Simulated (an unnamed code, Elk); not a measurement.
# Cost against accuracy in the optics of TiSe2 (model structure)

How far do the settings move the optical read-outs of TiSe2 (model structure)? The structure is a model built here, which may or may not match a known phase. The cell is first relaxed with the unnamed code.

Main program and level: Elk 11.2.3 (patched build); DFT, PBE, all-electron APW+lo, Dirac cores, scalar-relativistic bands, independent-particle optical response without local fields.

**1. Starting point**

The cell holds 3 atoms: 2 Se and 1 Ti. Cell: a = 3.676 Å, b = 3.676 Å, c = 29.815 Å, α = 90.0°, β = 90.0°, γ = 120.0°. All S replaced by Se in a single layer of TiS2. Vacuum lies along c. The height across the vacuum is the one that the program set for its solve, not the one typed.

Coordinates:

```cif
data_structure
_symmetry_space_group_name_H-M 'P 1'
_symmetry_Int_Tables_number 1
_cell_length_a 3.6757
_cell_length_b 3.6757
_cell_length_c 29.8154
_cell_angle_alpha 90.000
_cell_angle_beta 90.000
_cell_angle_gamma 120.000
_cell_volume 348.87
loop_
_atom_site_label
_atom_site_type_symbol
_atom_site_fract_x
_atom_site_fract_y
_atom_site_fract_z
_atom_site_occupancy
Se1 Se 0.66667 0.33333 0.36576 1
Se2 Se 0.33333 0.66667 0.26489 1
Ti3 Ti 0.00000 0.00000 0.31539 1
```

**2. Relaxation**

The structure was built or cut out here, so it is relaxed before any spectrum is computed.

This step: DFT, PBE, plane-wave PAW, default files, scalar-relativistic, relaxation (unnamed code).

The input, input.yaml:

```yaml
crystal:
  lattice:
    - [3.6757282489, 2.9e-09, 0.0]
    - [-1.8378641269, 3.1832740395, 0.0]
    - [0.0, 0.0, 18.80316428]
  atoms:
    - { symbol: Se, position: [0.6666666667, 0.3333333333, 0.57997908] }
    - { symbol: Se, position: [0.3333333333, 0.6666666667, 0.42002092] }
    - { symbol: Ti, position: [0.0, 0.0, 0.50009908] }
  periodic: [true, true, false]
kpoints:
  mp_grid: { grid: [7, 7, 1] }
scf:
  occupations: { method: fermi_dirac, width: 0.05 }
hamiltonian:
  xc: pbe
output:
  forces: true
  stress: true
relax:
  f_tol: 0.02
  max_steps: 50
  cell: {}
```

The run is started by

```console
> dft run input.yaml --threads 4 --pin off --max-ram 8192MiB --backend cpu --events-out ev --progress --plain --runs-dir out
```

Numbers of over 12 decimals in the logs are rounded to 6 here.

Log:

```text
[...]
F+E_penalty+E_count = -13441.19262614 eV   max|allowed force component| = 2.064e-3 eV/Å   (the final SCF, on the basis selected at the relaxed cell)
  cell:  # Å, volume = 323.0804 Å³
    - [3.537280, 2.7566146756542514e-9, 0]
    - [-1.768640, 3.063374, 0]
    - [0, 0, 29.815439]
  atoms:
    - { symbol: Se, position: [0.666667, 0.333333, 0.367344] }
    - { symbol: Se, position: [0.333333, 0.666667, 0.263350] }
    - { symbol: Ti, position: [0, 0, 0.315347] }
[key lines of the parts left out:]
SCF converged after 7 iterations
Free energy (F): -13441.192626 eV
Fermi energy:    -5.366615 eV
P = ½ c Tr σ = -0.0027 N/m
```

The job ended after 11 s (4 threads of Arm Neoverse V1, shared host; peak memory 0.57 GiB).

With the open boundary the program solves in a cell lengthened to 29.8 Å along the normal; volumes below are of that cell.

Relaxation path:

```
step  energy less that of the first step (eV)  largest force component (eV/Å)  volume (Å³)
   1                                   0.0000                          0.0959       348.87
   2                                  -0.0768                          0.1292       327.53
   3                                  -0.0656                          0.4163       321.69
   4                                  -0.0808                          0.0135       324.43
   5                                  -0.0811                          0.0022       323.08
  6*                                  -0.0806                          0.0021       323.08
```

Relaxation steps marked * repeat the geometry before them on a plane-wave basis chosen anew for their cell, so energy and pressure can jump there. Relaxation step 3 was tried and not accepted.

The run keeps the 6 symmetry operations that it works with, so distortions that break them were not tested.

```
cell as run  before  after  change
      a (Å)   3.676  3.537  -3.8 %
      b (Å)   3.676  3.537  -3.8 %
```

The atoms that moved most (Å, along periodic axes as changes of fractional coordinates times the final cell, across vacuum about the mean position):

```
atom     dx     dy      dz  length
 Se1  0.000  0.000   0.047   0.047
 Se2  0.000  0.000  -0.046   0.046
```

Final coordinates:

```xyz
3
Lattice="3.5373 0.0000 0.0000 -1.7686 3.0634 0.0000 0.0000 0.0000 29.8154" Properties=species:S:1:pos:R:3
Se    1.7686    1.0211   10.9525
Se    0.0000    2.0422    7.8519
Ti    0.0000    0.0000    9.4022
```

The relaxation ends with a largest force component of 0.0021 eV/Å.

**3. Ground state**

The self-consistent density comes first; it also tells whether there is a gap, which decides the occupations and the need for a Drude term.

This step: DFT, PBE, all-electron APW+lo, Dirac cores, scalar-relativistic bands, ground state (Elk 11.2.3 (patched build)).

The cell differs from the one that the last finished run ended in (c 29.815 → 18.803 Å).

The input, elk.in:

```
tasks
  0
  120

xctype
  20

nempty
  30

lorbcnd
  .true.

rgkmax
  7.0

swidth
  0.0018375

maxscl
  100

epsengy
  1e-05

sppath
  './'

avec
  6.684489819713 0.000000005210 0.000000000000
  -3.342244914368 5.788937992605 0.000000000000
  0.000000000000 0.000000000000 35.532830765546

atoms
  2
  'Se.in'
  2
  0.666666666667 0.333333333333 0.582450213500   0.000 0.000 0.000
  0.333333333333 0.666666666667 0.417549786500   0.000 0.000 0.000
  'Ti.in'
  1
  1.000000000000 1.000000000000 0.500000000000   0.000 0.000 0.000

ngridk
  18 18 1
```

The run is started by

```console
> OMP_NUM_THREADS=4 elk
```

Log:

```text
┌─────────────────────────┐
│ Elk code version 11.2.3 │
└─────────────────────────┘

All units are atomic (Hartree, Bohr, etc.)

┌─────────────────────────────────────────────────┐
│ Ground-state run starting from atomic densities │
└─────────────────────────────────────────────────┘

Lattice vectors :
   6.684489820      0.5210000000E-08   0.000000000
  -3.342244914       5.788937993       0.000000000
   0.000000000       0.000000000       35.53283077

Reciprocal lattice vectors :
  0.9399648251      0.5426889458      -0.000000000
[...]
valence                     :    44.00000000
 interstitial                :    4.681911509
 muffin-tins (core leakage)
  species : 1 (Se)
[...]
atom 2                    :    32.51709687     (  0.5923411146E-04)
  species : 2 (Ti)
   atom 1                    :    20.28389475     ( -0.2203627378E-06)
 total in muffin-tins        :    85.31808849
 total calculated charge     :    89.99842968
 total charge                :    90.00000000
 error                       :   0.1570317533E-02

┌──────────────────────────────┐
│ Self-consistent loop stopped │
└──────────────────────────────┘

Wrote STATE.OUT
[key lines of the parts left out:]
total energy                :     -5714.4078432027
```

This step gave:

- total energy: -5714 Ha
- Fermi energy: -1.919 eV
- DOS at the Fermi level: 0.8671 states/eV/cell

There are states at the Fermi level within the smearing, so the occupations stay smeared and the carriers get a Drude term.

**4. Independent particles**

With the density converged, the vertical transitions are summed over the zone.

This step: DFT, PBE, all-electron APW+lo, Dirac cores, scalar-relativistic bands, independent-particle optical response without local fields (Elk 11.2.3 (patched build)).

elk.in, as its differences from that of step 3:

```diff
@@ -1,4 +1,10 @@
 tasks
-  0
-  120
+  121
+
+optcomp
+  1 1
+  3 3
+
+intraband
+  .true.
 
@@ -17,9 +23,7 @@
 swidth
-  0.0018375
+  0.0073499
 
-maxscl
-  100
-
-epsengy
-  1e-05
+wplot
+  400 100 0
+  0.0 0.55124
```

The run is started by

```console
> OMP_NUM_THREADS=4 elk
```

Log:

```text
┌─────────────────────────────────┐
│ Elk code version 11.2.3 started │
└─────────────────────────────────┘

Info(readinput): the functional depends on the density's gradient
 muffin-tin radial points multiplied by    2.00000
 (not where nrmtscf is given)

┌────────────────────┐
│ Current task : 121 │
└────────────────────┘
Info(checkmt): changed muffin-tin radius of species 1 (Se) from   2.4000 to   2.3977
Info(checkmt): changed muffin-tin radius of species 2 (Ti) from   2.4000 to   2.3977

Info(findsymcrys): atomic basis shift (lattice) :
   0.000000000       0.000000000      0.5000000000
See GEOMETRY.OUT for new atomic positions

Info(dielectric):
 dielectric tensor written to EPSILON_ij.OUT
 optical conductivity written to SIGMA_ij.OUT
 plasma frequency written to PLASMA_ij.OUT
 for components
  i = 1, j = 1
  i = 3, j = 3

┌──────────────────┐
│ Elk code stopped │
└──────────────────┘
```

This step gave:

* strongest absorbance peak: 9.539 eV
* peak absorbance: 13.12 %

The absorbance of the free sheet, E ∥ x by photon energy; read off at these points:

```
photon energy (eV)  absorbance of the free sheet, E ∥ x (%)
              0.50                                     3.51
              1.00                                     7.99
              1.16                                     9.72
              1.50                                     8.37
              2.00                                     4.36
              2.50                                     5.73
              3.00                                     6.75
              3.50                                     12.0
              3.64                                     12.9
              4.00                                     11.5
              4.50                                     11.4
              5.00                                     9.43
              5.50                                     7.27
              6.00                                     5.00
              6.50                                     4.04
              7.00                                     5.08
              7.50                                     7.45
              8.00                                     8.62
              8.50                                     9.89
              9.00                                     11.4
              9.50                                     13.1
             10.00                                     12.7
             10.50                                     10.5
             11.00                                     9.77
             11.50                                     9.09
             12.00                                     8.87
             12.50                                     7.66
             13.00                                     6.68
             13.50                                     6.88
             14.00                                     6.07
             14.50                                     5.41
```

**5. Loss at finite momentum**

At finite momentum transfer the loss function −Im 1/ε shows plasmons and single-particle transitions.

This step: DFT, PBE, all-electron APW+lo, Dirac cores, scalar-relativistic bands, RPA, finite momentum transfer (Elk 11.2.3 (patched build)).

elk.in, as its differences from that of step 4:

```diff
@@ -1,10 +1,12 @@
 tasks
-  121
+  320
 
-optcomp
-  1 1
-  3 3
+fxctype
+  1
 
-intraband
-  .true.
+gmaxrf
+  2.2
+
+vecql
+  0.222222222222 0.000000000000 0.000000000000
 
@@ -27,3 +29,3 @@
   400 100 0
-  0.0 0.55124
+  0.0 1.10248
```

The run is started by

```console
> OMP_NUM_THREADS=4 elk
```

Log:

```text

```

The run was cut off at its time limit.

**6. Results**

```json
{"strongest absorbance peak": "9.54 eV", "peak absorbance": "13.1 %"}
```

In the base run the highest peak of the absorbance, the carriers’ rise at the lowest energies apart, is 13.1 % of normally incident light, at 9.54 eV (E ∥ x, up to 15 eV). The carriers' damping of 0.2 eV is typed, not computed; it shapes the response at the lowest energies. The run has no spin polarisation; magnetic order or correlation, untested here, could change the spectrum. The sum runs over mesh points, so small or evenly spaced maxima can still be ripples of the mesh. In the base run the cell is 18.8 Å high, and the in-plane polarisability is (ε − 1) times that height over 4π; a run in another cell uses its own height. Besides steps told in other documents, this task had 1 step that ran out of time; those not told in a step above aren't shown.

[Machine, clock and banner lines and Python warnings are left out of the logs.]

[Logs are printed without paths, hosts, clocks, repeated set-up lines and the standing remarks that a program may print on its own settings, such as how far it seeks lower states.]

[Hosts, paths, dates, database ids (printed as entryN), source tags and the programs' standing remarks are cut or masked in the printed files.]
